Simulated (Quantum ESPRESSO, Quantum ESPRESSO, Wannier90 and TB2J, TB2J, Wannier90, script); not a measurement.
**NaFeO2: a test of exchange couplings that could not be completed**

Aim: exchange couplings of NaFeO2 from a Wannier model, and a test of them on the energies of other orders.

Main program and level: Quantum ESPRESSO, Wannier90 and TB2J; PBE, plane waves, collinear spins.

The database entry behind the starting cell differs from later determinations by our own check (an axis about 1.0 % short against later determinations), so it need not match the best structure at ambient conditions.

## Step 1: Starting point

The structure is trigonal, space group R-3m (No. 166). Conventional cell: a = 3.019 Å, b = 3.019 Å, c = 15.934 Å, α = 90.00°, β = 90.00°, γ = 120.00°. Nearest to Na lie 6 O at 2.49 Å. Nearest to Fe lie 6 O at 1.95 Å. Nearest to O lie 3 Fe at 1.95 Å and 3 Na at 2.49 Å. Farther neighbours and most contacts between anions are not listed.

The cell is taken from the Crystallography Open Database. 

## Step 2: The magnetic state

Isotropic couplings come from the two spin channels of a collinear state, so this run has no spin–orbit coupling. It also sets the energy scale for the windows.

Starting order: parallel moments.

Contents of scf.in:

```
&control
  calculation = 'scf', prefix = 'w', outdir = './tmp', pseudo_dir = './pseudo'
/
&system
  ibrav = 0, nat = 4, ntyp = 3
  ecutwfc = 68
  occupations = 'smearing', smearing = 'fd', degauss = 0.003675
  nbnd = 25
  nspin = 2
  starting_magnetization(2) = 0.375
/
&electrons
  conv_thr = 1e-09, mixing_beta = 0.4, mixing_mode = 'plain', electron_maxstep = 100
/
CELL_PARAMETERS angstrom
 1.50936887 0.87143452 5.31135646
 -1.50936887 0.87143452 5.31135646
 0.00000000 -1.74286905 5.31135646
ATOMIC_SPECIES
 Na 1.0 Na.upf
 Fe 1.0 Fe.upf
 O 1.0 O.upf
ATOMIC_POSITIONS crystal
 Na 0.00000000 0.00000000 0.00000000
 Fe 0.50000000 0.50000000 0.50000000
 O 0.77800000 0.77800000 0.77800000
 O 0.22200000 0.22200000 0.22200000
K_POINTS automatic
 7 7 7 0 0 0
```

Run with:

```
$ OMP_NUM_THREADS=1 mpirun -n 4 pw.x -nk 4 -in scf.in > scf.out
```

Numbers of over 12 decimals in the logs are rounded to 6 here.

Log:

```text
[excerpt: banner, timings and solver notes left out]
Program PWSCF v.7.5 starts
     bravais-lattice index     =            0
     lattice parameter (alat)  =      10.5636  a.u.
     unit-cell volume          =     282.8678 (a.u.)^3
     number of atoms/cell      =            4
     number of atomic types    =            3
     number of electrons       =        37.00
     number of Kohn-Sham states=           25
     kinetic-energy cutoff     =      68.0000  Ry
     charge density cutoff     =     272.0000  Ry
     scf convergence threshold =      1.0E-09
     mixing beta               =       0.4000
     number of iterations used =            8  plain     mixing
     Exchange-correlation= PBE
                           (   1   4   3   4   0   0   0)
     celldm(1)=  10.563569  celldm(2)=   0.000000  celldm(3)=   0.000000
     celldm(4)=   0.000000  celldm(5)=   0.000000  celldm(6)=   0.000000
     crystal axes: (cart. coord. in units of alat)
               a(1) = (   0.270012   0.155892   0.950153 )
               a(2) = (  -0.270012   0.155892   0.950153 )
               a(3) = (   0.000000  -0.311783   0.950153 )
     reciprocal axes: (cart. coord. in units 2 pi/alat)
               b(1) = (  1.851767  1.069118  0.350821 )
               b(2) = ( -1.851767  1.069118  0.350821 )
               b(3) = (  0.000000 -2.138237  0.350821 )
     PseudoPot. # 1 for Na read from file:
     ./pseudo/Na.upf
     Pseudo is Norm-conserving, Zval =  9.0
     Generated using ONCVPSP code by D. R. Hamann
     PseudoPot. # 2 for Fe read from file:
     ./pseudo/Fe.upf
     Pseudo is Norm-conserving + core correction, Zval = 16.0
     Generated using ONCVPSP code by D. R. Hamann
     PseudoPot. # 3 for O  read from file:
     ./pseudo/O.upf
     Pseudo is Norm-conserving + core correction, Zval =  6.0
     Generated using ONCVPSP code by D. R. Hamann
     atomic species   valence    mass     pseudopotential
     Na                9.00     1.00000     Na( 1.00)
     Fe               16.00     1.00000     Fe( 1.00)
     O                 6.00     1.00000     O ( 1.00)
     Starting magnetic structure
     atomic species   magnetization
     Na              0.000
     Fe              0.375
     O               0.000
[... cut ...]
          k =-0.2645 1.3746 0.1504 (  2685 PWs)   bands (ev):
   -76.0265 -42.0717 -42.0389 -41.8412 -41.8146 -13.8699 -13.7535 -13.6855
    -8.4124  -7.7306   3.8698   4.5004   5.3646   6.2570   6.4404   7.8003
    10.5185  11.0993  11.3103  12.5534  13.1968  15.8357  19.3787  20.3432
    21.8295
          k = 1.3227 0.7637-0.2005 (  2692 PWs)   bands (ev):
   -76.0281 -42.0598 -42.0302 -41.8457 -41.8185 -13.8309 -13.7228 -13.7059
    -8.7704  -7.6526   3.9470   4.7998   5.3175   6.1265   6.8892   7.9412
    10.6970  11.1538  11.1832  12.3178  13.4012  15.2236  18.9248  20.9223
    21.3951
          k =-0.0000 0.0000 0.4511 (  2672 PWs)   bands (ev):
   -76.0308 -42.0193 -42.0193 -41.8558 -41.8264 -13.7545 -13.6934 -13.6934
    -9.4585  -7.5497   4.6173   4.8315   4.8315   6.7052   7.9128   7.9128
    10.6761  10.6761  11.2520  13.6421  13.6421  14.0501  16.5976  18.9527
    25.9758
          k =-0.0000 1.8328 0.1504 (  2693 PWs)   bands (ev):
   -76.0303 -42.0331 -42.0227 -41.8532 -41.8240 -13.7406 -13.7365 -13.7025
    -9.2607  -7.5752   4.4060   4.8189   4.9672   6.9935   7.3454   7.5422
    10.7637  10.9522  11.2870  12.8056  13.4997  14.7017  17.2576  19.7953
    23.8083
     the Fermi energy is    10.6344 ev
!    total energy              =    -408.25765991 Ry
     estimated scf accuracy    <          1.2E-10 Ry
     smearing contrib. (-TS)   =      -0.00190220 Ry
     internal energy E=F+TS    =    -408.25575771 Ry
     The total energy is F=E-TS. E is the sum of the following terms:
     one-electron contribution =    -244.06125539 Ry
     hartree contribution      =     139.51318313 Ry
     xc contribution           =     -66.25556462 Ry
     ewald contribution        =    -237.45212083 Ry
     total magnetization       =     3.81 Bohr mag/cell
     absolute magnetization    =     3.81 Bohr mag/cell
     convergence has been achieved in  20 iterations
     XML data file, charge density, pseudopotentials, collected wavefunctions
     Called by init_run:
     Called by electrons:
     Called by c_bands:
     Called by *egterg:
     Called by h_psi:
                                        0.00s GPU  (    1468 calls)
     General routines
     Parallel routines
=------------------------------------------------------------------------------=
   JOB DONE.
=------------------------------------------------------------------------------=
=------------------------------------------------------------------------------=
   JOB DONE.
=------------------------------------------------------------------------------=
```

Run time: 2 min. Hardware: 4 MPI ranks of Arm Neoverse V1, shared host; 8.1 min of CPU time.

Read from the output:

```yaml
fermi_energy: 10.63 eV
magnetization: 3.81 μB
absolute_magnetization: 3.81 μB
```

Spin moment in the sphere by atom:

| atom | spin moment in the sphere (μB) |
| --- | --- |
| Na1 | 0.01 |
| Fe2 | 3.08 |
| O3 | 0.17 |
| O4 | 0.17 |

The run ends ferromagnetic, in the typed pattern.

## Step 3: States on the Wannier mesh

This interface needs every point of a uniform mesh, without symmetry, and many empty states for the outer window.

Contents of nscf.in:

```
&control
  calculation = 'nscf', prefix = 'w', outdir = './tmp', pseudo_dir = './pseudo', verbosity = 'low'
/
&system
  ibrav = 0, nat = 4, ntyp = 3
  ecutwfc = 68
  occupations = 'smearing', smearing = 'fd', degauss = 0.003675
  nbnd = 31
  nspin = 2
  starting_magnetization(2) = 0.375
  nosym = .true., noinv = .true.
/
&electrons
  conv_thr = 1e-09, mixing_beta = 0.4, mixing_mode = 'plain', electron_maxstep = 100, diago_full_acc = .true.
/
CELL_PARAMETERS angstrom
 1.50936887 0.87143452 5.31135646
 -1.50936887 0.87143452 5.31135646
 0.00000000 -1.74286905 5.31135646
ATOMIC_SPECIES
 Na 1.0 Na.upf
 Fe 1.0 Fe.upf
 O 1.0 O.upf
ATOMIC_POSITIONS crystal
 Na 0.00000000 0.00000000 0.00000000
 Fe 0.50000000 0.50000000 0.50000000
 O 0.77800000 0.77800000 0.77800000
 O 0.22200000 0.22200000 0.22200000
K_POINTS crystal
64
 0.0000000000 0.0000000000 0.0000000000 0.01562500
 0.0000000000 0.0000000000 0.2500000000 0.01562500
 0.0000000000 0.0000000000 0.5000000000 0.01562500
 ... (the rest of the uniform mesh)
```

Run with:

```
$ OMP_NUM_THREADS=1 mpirun -n 4 pw.x -nk 4 -in nscf.in > nscf.out
```

Log:

```text
[excerpt: banner, timings and solver notes left out]
[banner, memory and clock lines left out]
     bravais-lattice index     =            0
     lattice parameter (alat)  =      10.5636  a.u.
     unit-cell volume          =     282.8678 (a.u.)^3
     number of atoms/cell      =            4
     number of atomic types    =            3
     number of electrons       =        37.00
     number of Kohn-Sham states=           31
     kinetic-energy cutoff     =      68.0000  Ry
     charge density cutoff     =     272.0000  Ry
[...]
new r_m :   0.1441 (alat units)  1.5225 (a.u.) for type    3
     The potential is recalculated from file :
     ./tmp/w.save/charge-density
     Starting wfcs are   23 randomized atomic wfcs +    8 random wfcs
     Band Structure Calculation
     End of band structure calculation
     Number of k-points >= 100: set verbosity='high' to print the bands.
     the Fermi energy is    10.6883 ev
     (compare with:    10.6344 eV, computed in scf)
     XML data file, pseudopotentials, collected wavefunctions
                                        0.00s GPU  (    1033 calls)
                                        0.00s GPU  (    1033 calls)
```

The job ended after 63 s (4 MPI ranks).

## Step 4: The interface to Wannier90, spin up

Overlaps and projections are written for Wannier90; the same call with spin_component = 'down' serves the other channel.

Contents of pw2wan.in:

```
&inputpp
  outdir = './tmp', prefix = 'w', seedname = 'w_up'
  write_mmn = .true., write_amn = .true., spin_component = 'up'
/
```

Run with:

```
$ OMP_NUM_THREADS=1 mpirun -n 4 pw2wannier90.x -in pw2wan.in > pw2wannier90_up.out
```

Log:

```text
[excerpt: banner, timings and solver notes left out]
[banner, memory and clock lines left out]
     Reading nscf_save data
     ./tmp/w.save/
     IMPORTANT: XC functional enforced from input :
     Exchange-correlation= PBE
                           (   1   4   3   4   0   0   0)
     Any further DFT definition will be discarded
     Please, verify this is what you really want
     Check: negative core charge=   -0.000010
     Reading collected, re-writing distributed wavefunctions
      Spin CASE ( up )
  Wannier mode is: standalone
  -----------------
  *** Reading nnkp
[...]
[... cut ...]
   -0.000000   -0.000000    0.632802  1  2  1    1.000000
   -0.000000   -0.000000    0.632802  1  3  1    1.000000
  Reading data about k-point neighbours
  All neighbours are found
  Opening pp-files
  *** Compute  A projections
  Number of local k points =      128
  AMN calculated
  ---------------
  *** Compute  M
  ---------------
  Number of local k points =      128
  MMN calculated
  *** Orbital terms are not computed
  *** SHC terms are not computed
  ----------------
  *** Write bands
  ----------------
  *** Plot info is not printed
  *** Parity info is not printed
  ------------
  *** Stop pp
  ------------
     Internal routines:
     Internal routines:
```

Elapsed: 12 s, on 4 MPI ranks; 48 s of CPU time.

## Step 5: Wannier90, spin up

The subspace is chosen for smoothness across the zone with the frozen states kept; with no localisation steps the functions are the projections of the trial orbitals on that subspace.

Contents of w_up.win:

```
num_wann = 14
num_bands = 23
exclude_bands = 1-8
dis_win_max = 27.67
dis_froz_max = 12.63
dis_num_iter = 200
dis_conv_tol = 1e-7
dis_mix_ratio = 0.8
num_iter = 0
conv_tol = 1e-6
conv_window = 4
num_print_cycles = 50
guiding_centres = true
write_hr = true
write_xyz = true
begin projections
f=0.500000,0.500000,0.500000:s;d
f=0.778000,0.778000,0.778000:s;p
f=0.222000,0.222000,0.222000:s;p
end projections
begin unit_cell_cart
ang
 1.50936887 0.87143452 5.31135646
 -1.50936887 0.87143452 5.31135646
 0.00000000 -1.74286905 5.31135646
end unit_cell_cart
begin atoms_frac
Na 0.00000000 0.00000000 0.00000000
Fe 0.50000000 0.50000000 0.50000000
O 0.77800000 0.77800000 0.77800000
O 0.22200000 0.22200000 0.22200000
end atoms_frac
mp_grid = 4 4 4
begin kpoints
 0.0000000000 0.0000000000 0.0000000000
 0.0000000000 0.0000000000 0.2500000000
 0.0000000000 0.0000000000 0.5000000000
 ... (the rest of the uniform mesh)
end kpoints
```

Run with:

```
$ OMP_NUM_THREADS=1 mpirun -n 4 wannier90.x w_up > wannier90_up.out
```

Log:

```text
[excerpt: banners, tables of k-points and intermediate centres left out]
                                    SYSTEM
                                    ------
                              Lattice Vectors (Ang)
                    a_1     1.509369   0.871435   5.311356
                    a_2    -1.509369   0.871435   5.311356
                    a_3     0.000000  -1.742869   5.311356
                   Unit Cell Volume:      41.91668  (Ang^3)
                        Reciprocal-Space Vectors (Ang^-1)
                    b_1     2.081395   1.201694   0.394324
[...]
 All done: wannier90 exiting
```

Numbers from this step:

```
gauge-invariant spread : 7.862 Å²
diagonal spread        : 0.002979 Å²
off-diagonal spread    : 2.471 Å²
total spread           : 10.34 Å²
```

Interpolated by postw90 (geninterp) along a path through the zone, the model misses the run's bands near the Fermi energy by 17 meV r.m.s. (83 meV at most).

## Step 6: Wannier90, spin down

w_dn.win is the same file as w_up.win; the overlaps are those of the other spin channel.

Run with:

```
$ OMP_NUM_THREADS=1 mpirun -n 4 wannier90.x w_dn > wannier90_dn.out
```

Log:

```text
[excerpt: banners, tables of k-points and intermediate centres left out]
                                    SYSTEM
                                    ------
                              Lattice Vectors (Ang)
                    a_1     1.509369   0.871435   5.311356
                    a_2    -1.509369   0.871435   5.311356
                    a_3     0.000000  -1.742869   5.311356
                   Unit Cell Volume:      41.91668  (Ang^3)
                        Reciprocal-Space Vectors (Ang^-1)
                    b_1     2.081395   1.201694   0.394324
[...]
 All done: wannier90 exiting
```

This step gave:

| Quantity | Value |
| --- | --- |
| gauge-invariant spread | 8.407 Å² |
| diagonal spread | 0.003589 Å² |
| off-diagonal spread | 2.553 Å² |
| total spread | 10.96 Å² |

Interpolated by postw90 (geninterp) along a path through the zone, the model misses the run's bands near the Fermi energy by 9.2 meV r.m.s. (25 meV at most).

## Step 7: Couplings by TB2J

Run with:

```
$ OMP_NUM_THREADS=1 wann2J.py --posfile POSCAR --efermi 10.6344 --kmesh 9 9 9 --elements Fe --prefix_up w_up --prefix_down w_dn --emin -21.7 --nz 60 --rcut 8 --np 1 --output_path TB2J_results > tb2j.out
```

Log:

```text
TB2J version 0.9.22
Copyright (C) 2018-2026  TB2J group.
This software is distributed with the 2-Clause BSD License, without any warranty. For more details, see the LICENSE file delivered with this software.
Reading atomic structure from file ./POSCAR.
Reading Wannier90 hamiltonian: spin up.
Reading Wannier90 hamiltonian: spin down.
Starting to calculate exchange.
Using CPU for calculation.
starting to prepare eigenvalues and eigenvectors for 729 k-points...
Finished preparing eigenvalues and eigenvectors.
starting to prepare eigenvalues and eigenvectors for 729 k-points...
Finished preparing eigenvalues and eigenvectors.
A gap is found at -21.877799, set emin to it.
Green's function Calculation started.
All calculation finished. The results are in TB2J_results directory.
```

The first shells as TB2J gives them (meV; mean, least and largest), not tested:

| pair | distance (Å) | pairs | mean | least | largest |
| --- | --- | --- | --- | --- | --- |
| Fe-Fe | 3.019 | 6 | -15.8 | -15.9 | -15.7 |
| Fe-Fe | 5.229 | 6 | 1.65 | 1.59 | 1.68 |
| Fe-Fe | 5.590 | 6 | 0.0646 | 0.0613 | 0.0713 |
| Fe-Fe | 6.037 | 6 | 2.88 | 2.85 | 2.89 |
| Fe-Fe | 6.353 | 6 | -0.0622 | -0.0649 | -0.0567 |

(Part 1 of 2 ends here.)

[Logs and program files are shortened in this print: banners, set-up blocks, solver, clock and traceback lines can be left out without a mark of their own.]

[Logs are printed without paths, hosts, clocks, repeated set-up lines and the standing remarks that a program may print on its own settings, such as how far it seeks lower states.]

[Hosts, paths, dates, database ids (printed as entryN), source tags and the programs' standing remarks are cut or masked in the printed files.]

[Where a cell is said to come from a database of computed structures, the database is the Materials Project.]

[Lattice constants of own cells that a recipe calls measured were typed without a cited source.]
